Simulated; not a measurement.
# Pt_Si (+1) in a 108-atom cell of SiC (P6_3mc), part 2 of 2

Wanted: the geometry of Pt_Si at charge +1 in SiC (P6_3mc), and the states that it brings. We take a cell of 108 host atoms with 1 Si taken out and 1 Pt put in.

Plane-wave PAW DFT, r2SCAN; relaxation and single points of a defect supercell at fixed charge in a uniform background.

So far: Set-up; Relaxation, r2SCAN.

## Step 3: Single point

Level of this step: plane-wave PAW DFT, r2SCAN; single point of a charged defect supercell on the structure relaxed with r2SCAN; PAW set soft_1.

The relaxed structure is kept and the sampling changed to a 2×2×2 shifted mesh. This run also reports how far each state near the gap is spread, and the spin density at the nuclei.

The sampling is now a 2×2×2 shifted mesh.

File qp1_M1.point/input.yaml:

```yaml
crystal:
  checkpoint: "../qp1_M1.relax.run"
  host: checkpoint
total_charge: 1
basis:
  ecutwfc: 500
  xc_grid: 2
hamiltonian:
  xc: r2scan
  pseudopotentials: { kind: paw, paw: { folder: soft_1 } }
kpoints:
  mp_grid: { grid: [2, 2, 2], shift: [0.5, 0.5, 0.5] }
magnetization:
  spin_polarized: true
  initial_magnetization: 1
  spin_locking: { lock_magnetization: hard }
scf:
  occupations: { method: fermi_dirac, width: 0.01 }
  max_iter: 80
output:
  forces: true
  eigenvalues: true
  charged_corrections:
    epsilon: [7.09, 7.09, 7.35]
    static_epsilon: [10.43, 10.43, 10.95]
    defect_position: [0.666667, 0.666667, 0.499722]
  eigenstates: { localisation: true }
  populations: true
  efg: {}
checkpoint:
  read: "../qp1_M1.relax.run"
  write: "../qp1_M1.point.run"
  compress: false
  write_wavefunctions: false
  write_every: 100000
```

Command:

```
dft run input.yaml --threads 4 --pin off --max-ram 15073MiB --backend cpu --events-out ev --progress --plain --runs-dir out
```

Numbers of over 12 decimals in the logs are rounded to 6 here.

The log of the run:

```text
[...]
crystal.checkpoint: the structure is that of <dir>, a `relax` run, at its step 7: its result, under r2scan at a charge of 1 e; 108 atoms read, 0 with a starting moment; crystal.structure_sha256 for this input is
Pt: output.efg is read without spin–orbit coupling, which moves field gradients at and beside such atoms by some per cent and up to a factor of two; PAW files take it under magnetization.noncollinear and magnetization.spin_orbit
[...]
Crystal: 108 atoms, lattice volume = 1116.095 Å³
Basis set: ecut = 500 eV, 28399 PW (Γ), exchange–correlation on 144×144×240 points (8 copies of the dense FFT grid, shifted against one another)
Bands: 331, of which v1, the nominal top of the filled ones, is band 223 counted from 1 (222 counted from 0)
Symmetry: 1 space group operations
[...]
k-points: 4 of 8 (time reversal used)
[...]
Stability of the state it starts from, as read at its close in the collinear treatment: not read, because the mixer in use, unlike msr1, does not test its closes by its own steps (another_mixer); its run was given moments
Starting moments: Σ|m| = 1 μB on 108 of 108 sites; this step starts from the density that it was given
[...]
SCF iter  14: F=-60036.353783 eV  HF=-60036.353783 eV  |F-HF|=1.82e-10  |Δ(HF+E_count)|=   1.30e-9  Δρ=2.83e-7 (↑2.69e-7 ↓2.83e-7)  dr2=2.44e-9  dr2_τ=1.95e-11  dr2_m=3.91e-11  M=1.000 μB ∫|m|=1.073 μB  ethr=1.91e-12  ⟨swp⟩=3.0  Hψ=5458  notcnv=0
SCF 1 converged in 14 iterations: F = -60036.353783 eV  dr2 = 2.44e-9
[...]
this state was not tested for a lower state beside it, because the mixer in use, unlike msr1, does not test its closes by its own steps (another_mixer; see scf.mixing.algorithm and scf.lower_state_search)
SCF converged after 14 iterations
Magnetization: 1.0000 μB (223.0000 up, 222.0000 down)
Absolute magnetization: 1.0743 μB (∫|ρ↑−ρ↓|, with the PAW one-centre terms)
[...]
Per-site moments (μB) at R_I (Å): [(2.9071632176001356e-5, 0.775397), (2.2172552620865474e-5, 0.775239), (9.052052574830216e-5, 0.775483), [... 105 left out ...]
Free energy (F): -60036.353783 eV
[...]
Internal energy: -60036.349947 eV  (E = F + TS)
E sigma→0 (E₀):  -60036.351865 eV
Entropy (-TS):   -0.003836 eV (-0.036 meV/atom)
Fermi energy:    10.549214 (↑ 10.565344, ↓ 10.056369) eV
[...]
--- Forces (eV/Å), atoms counted from 1 ---
  atom   1  Si     0.05430700    -0.03058146     0.06971462
  atom   2  Si    -0.04984257     0.03118002    -0.01735101
  [... 26 atoms left out ...]
  atom  29  Si     0.12975073    -0.06763147    -0.08672119
  [... 29 atoms left out ...]
  atom  59  C      0.39067161     0.15296686     0.45369079
  [... 5 atoms left out ...]
  atom  65  Si     0.02418116     0.05227820    -0.06772557
  [... 5 atoms left out ...]
  atom  71  C     -0.04330530     0.02876620     0.29973077
  [... 5 atoms left out ...]
  atom  77  Si    -0.03274257    -0.03810653    -0.06474097
  [... 11 atoms left out ...]
  atom  89  Si     0.11664809    -0.07236887    -0.09339178
  [... 8 atoms left out ...]
  atom  98  Si    -0.24039437    -0.15775238    -0.07222571
  [... 2 atoms left out ...]
  atom 101  Pt    -0.03383815     0.04612324     0.08082545
  [... 2 atoms left out ...]
  atom 104  C      0.00015878    -0.04034732    -0.51817041
  [... 2 atoms left out ...]
  atom 107  C      0.06102645    -0.44026999     0.48611971
  [... 1 atom left out ...]
  max |Σ_I F_I| component: 6.79e-2 eV/Å
--- PAW observables at the nuclei: V_zz in 10²¹ V/m², potentials from the cell's mean, atoms counted from 1 ---
  [... 56 lines on atoms farther from the defect left out ...]
  atom  29  Si V_zz =    +1.248709   η = 0.3956   by run symmetry: allowed
            electrostatic potential = -1361.545979 V   contact ρ = 12850.948967 e/Å³   contact ρ_s (e/Å³): all electrons -0.017676, valence -0.016065
  [... 58 lines on atoms farther from the defect left out ...]
  atom  59  C  V_zz =    +3.207001   η = 0.1105   by run symmetry: allowed
[...]
atom  65  Si V_zz =    +1.396254   η = 0.2252   by run symmetry: allowed
[...]
atom  71  C  V_zz =    +3.982993   η = 0.0287   by run symmetry: allowed
[...]
atom  77  Si V_zz =    +1.396307   η = 0.2308   by run symmetry: allowed
[...]
atom  89  Si V_zz =    +1.263025   η = 0.4010   by run symmetry: allowed
[...]
atom  98  Si V_zz =    +1.167506   η = 0.2066   by run symmetry: allowed
[...]
atom 101  Pt V_zz =   +23.525573   η = 0.3475   by run symmetry: allowed
[...]
atom 104  C  V_zz =    +2.956688   η = 0.0551   by run symmetry: allowed
[...]
atom 107  C  V_zz =    +3.030114   η = 0.1025   by run symmetry: allowed
[...]
F Makov-Payne    = n/a  (the rows are of the electrons' constant alone; dft place-levels tells what screens the charge)
[...]
--- Band table (eV; the first three rows and the last of 8) ---
[...]
[... further k-points left out ...]
--- Löwdin populations: 108 sites ---
  site symbol       q [e]    m [muB]
     0     Si      2.9245     0.0002
     1     Si      2.9266     0.0002
  [... 26 atoms left out ...]
    28     Si      2.9691    -0.0003
  [... 29 atoms left out ...]
    58      C      4.8358     0.1189
  [... 5 atoms left out ...]
    64     Si      2.9610     0.0040
  [... 5 atoms left out ...]
    70      C      4.7829     0.0370
  [... 5 atoms left out ...]
    76     Si      2.9609     0.0032
  [... 11 atoms left out ...]
    88     Si      2.9683     0.0001
  [... 8 atoms left out ...]
    97     Si      2.9442     0.0021
  [... 2 atoms left out ...]
   100     Pt     16.9853     0.2636
  [... 2 atoms left out ...]
   103      C      4.8670     0.1743
  [... 2 atoms left out ...]
   106      C      4.8473     0.1414
  [... 1 atom left out ...]
  spilling = 0.009909 (of n_electrons = 445.000000)
```

The job ended after 10 min (4 threads of Arm Neoverse V1, shared host; peak memory 9.4 GiB; 39 min of CPU time).

In the SCF lines HF is the Harris–Foulkes energy and dr2 the Hartree energy of the density residual, in eV; the loop may stop once dr2 is under the threshold and the program's other checks hold. Hψ counts applications of the Hamiltonian.

Under r2SCAN at a 2×2×2 shifted mesh the largest force component on this structure is 0.52 eV/Å, so it isn't at rest in these settings.

States next to the filling edge at the first k-point, on the run's own zero (eigenstates.tsv). The participation number counts the atoms that a state is spread over, of 108; bands count from 0.

| spin | band | energy (eV) | occupation | participation | largest share on | share |
| --- | --- | --- | --- | --- | --- | --- |
| down | 216 | 8.906 | 1.00 | 65.4 | C94 | 0.03 |
| down | 217 | 8.970 | 1.00 | 48.1 | Pt101 | 0.08 |
| down | 218 | 9.044 | 1.00 | 73.4 | C108 | 0.03 |
| down | 219 | 9.139 | 1.00 | 72.1 | C24 | 0.03 |
| down | 220 | 9.194 | 1.00 | 66.7 | C48 | 0.03 |
| down | 221 | 9.310 | 1.00 | 74.2 | C12 | 0.02 |
| down | 222 | 10.553 | 0.00 | 7.3 | Pt101 | 0.30 |
| down | 223 | 10.833 | 0.00 | 7.9 | Pt101 | 0.27 |
| down | 224 | 10.988 | 0.00 | 8.7 | Pt101 | 0.26 |
| down | 225 | 12.545 | 0.00 | 100.1 | Si16 | 0.02 |
| down | 226 | 12.630 | 0.00 | 82.8 | Si4 | 0.02 |
| up | 217 | 8.945 | 1.00 | 53.5 | Pt101 | 0.06 |
| up | 218 | 9.032 | 1.00 | 72.3 | C108 | 0.03 |
| up | 219 | 9.125 | 1.00 | 72.0 | C24 | 0.03 |
| up | 220 | 9.185 | 1.00 | 65.8 | C48 | 0.03 |
| up | 221 | 9.302 | 1.00 | 73.3 | C12 | 0.03 |
| up | 222 | 10.165 | 1.00 | 7.8 | Pt101 | 0.28 |
| up | 223 | 10.586 | 0.11 | 8.6 | Pt101 | 0.25 |
| up | 224 | 10.753 | 0.00 | 7.8 | Pt101 | 0.27 |
| up | 225 | 12.533 | 0.00 | 100.3 | Si16 | 0.02 |
| up | 226 | 12.615 | 0.00 | 85.4 | Si4 | 0.02 |
| up | 227 | 12.795 | 0.00 | 96.8 | Si64 | 0.02 |

Löwdin populations of the atoms near the centre, and their excess over far atoms of the same element, which can also hold differences between inequivalent host sites (the log counts sites from 0):

| atom | distance from the centre (Å) | electrons | excess |
| --- | --- | --- | --- |
| Pt101 | 0.03 | 16.985 | - |
| C104 | 2.00 | 4.867 | -0.106 |
| C71 | 2.01 | 4.783 | -0.190 |
| C59 | 2.03 | 4.836 | -0.137 |
| C107 | 2.04 | 4.847 | -0.126 |
| Si29 | 3.09 | 2.969 | 0.035 |
| Si89 | 3.10 | 2.968 | 0.034 |
| Si65 | 3.11 | 2.961 | 0.027 |

The largest moments in the atoms' spheres: Pt101 0.19, C104 0.08, C107 0.06, C59 0.06, C71 0.03, C33 0.01 μB.

Isotropic hyperfine couplings from the contact spin densities (Fermi contact term with core polarisation, no dipolar part), the largest:

| atom | isotope | distance from the centre (Å) | contact spin density (e/Å³) | A (MHz) |
| --- | --- | --- | --- | --- |
| Pt101 | 195Pt | 0.03 | -3.87 | -559.2 |
| C104 | 13C | 2.00 | 0.211 | 35.2 |
| C11 | 13C | 4.74 | 0.197 | 32.9 |
| C107 | 13C | 2.04 | 0.156 | 26.1 |
| C59 | 13C | 2.03 | 0.137 | 22.8 |
| Si53 | 29Si | 3.12 | 0.110 | -14.5 |
| Si65 | 29Si | 3.11 | 0.0989 | -13.0 |
| Si5 | 29Si | 3.12 | 0.0923 | -12.2 |
| C33 | 13C | 4.77 | 0.0718 | 12.0 |
| Si77 | 29Si | 3.11 | 0.0837 | -11.0 |

From the caveats of place-levels on the r2SCAN run of this state at a 2×2×2 shifted mesh, each cut to its opening words:

- charge +1 (1 μB): it parts from the run at its places by a charge that spreads by about 1.4 Å along one vector (1.4 Å or more is wide), by its potential at epsilon [7.09, 7.09, [...]
- charge +1 (1 μB): the host's ions (past the first shell or, of a walk that freed a part, those that it held) aren't shown at rest: they stand up to 0.056 Å off their sites, 1.62 [...]
- charge +1 (1 μB): its sublattices stand up to 0.0142 Å off the host's, which by the two runs' forces adds about -0.01 eV to its energy against the host's, and moves the band [...]
- charge +1 (1 μB): its moments are held at its close (magnetization.spin_locking), by a field of 0.006 eV a Bohr magneton, and its energy and levels are of the state that this [...]
- charge +1 (1 μB): flagged: stability check not made

## Step 4: Summary of results

* charge: +1
* total moment: 1.00 μB, locked in the input
* energy gained in the first finished relaxation of this state as set up: 4.49 eV, from the randomly displaced start
* largest displacement from the ideal sites: 0.16 Å
* neighbours of Pt101: C 2.01, C 2.02, C 2.02, C 2.03, Si 3.08, Si 3.09, Si 3.10, Si 3.10, Si 3.12, Si 3.12, Si 3.12, Si 3.12, Si 3.12, Si 3.14 Å
* correction by place-levels, image charge and alignment (r2SCAN): 0.35 eV
* move of Pt101 off its site: 0.03 Å
* states at the filling edge: filled in part

At charge +1 the cell relaxes by 4.49 eV from its start (a figure that depends in part on that start) in its first finished relaxation; after the last one (r2SCAN) atoms stand up to 0.16 Å from the ideal sites. place-levels (r2SCAN) holds charge +1 at 1 μB, and puts (+1/0) at 0.84 eV above the valence top, with a gap of 2.37 eV. The energy fell by 4.494 eV from the randomly displaced start; against the sites as typed, C107 ends farthest off, by 0.16 Å, once the mean shift is taken out. Against a neutral run at the same places, place-levels reads the difference in charge as wide (1.41 Å where it is widest against the cell, wide from 1.39 Å); the carrier so read can be that of either run. Under r2SCAN at a 2×2×2 shifted mesh, some levels at the filling edge are filled in part, under a smearing of 0.01 eV. Keep in mind: r2SCAN makes the gap too small and tends to spread out bound carriers; spin–orbit coupling, which can matter with heavy atoms, is left out; force components of up to 0.52 eV/Å remain in a run at the final settings.

[Logs are printed without paths, hosts, clocks, repeated set-up lines and the standing remarks that a program may print on its own settings, such as how far it seeks lower states.]

[Hosts, paths, dates, database ids (printed as entryN), source tags and the programs' standing remarks are cut or masked in the printed files.]

[A defect's name tells the site on which it was built; relaxed atoms can leave that site.]

[For some hosts the program warned that the k-mesh of the response run may be too coarse for force constants and the static dielectric constant; such warnings are not shown here.]
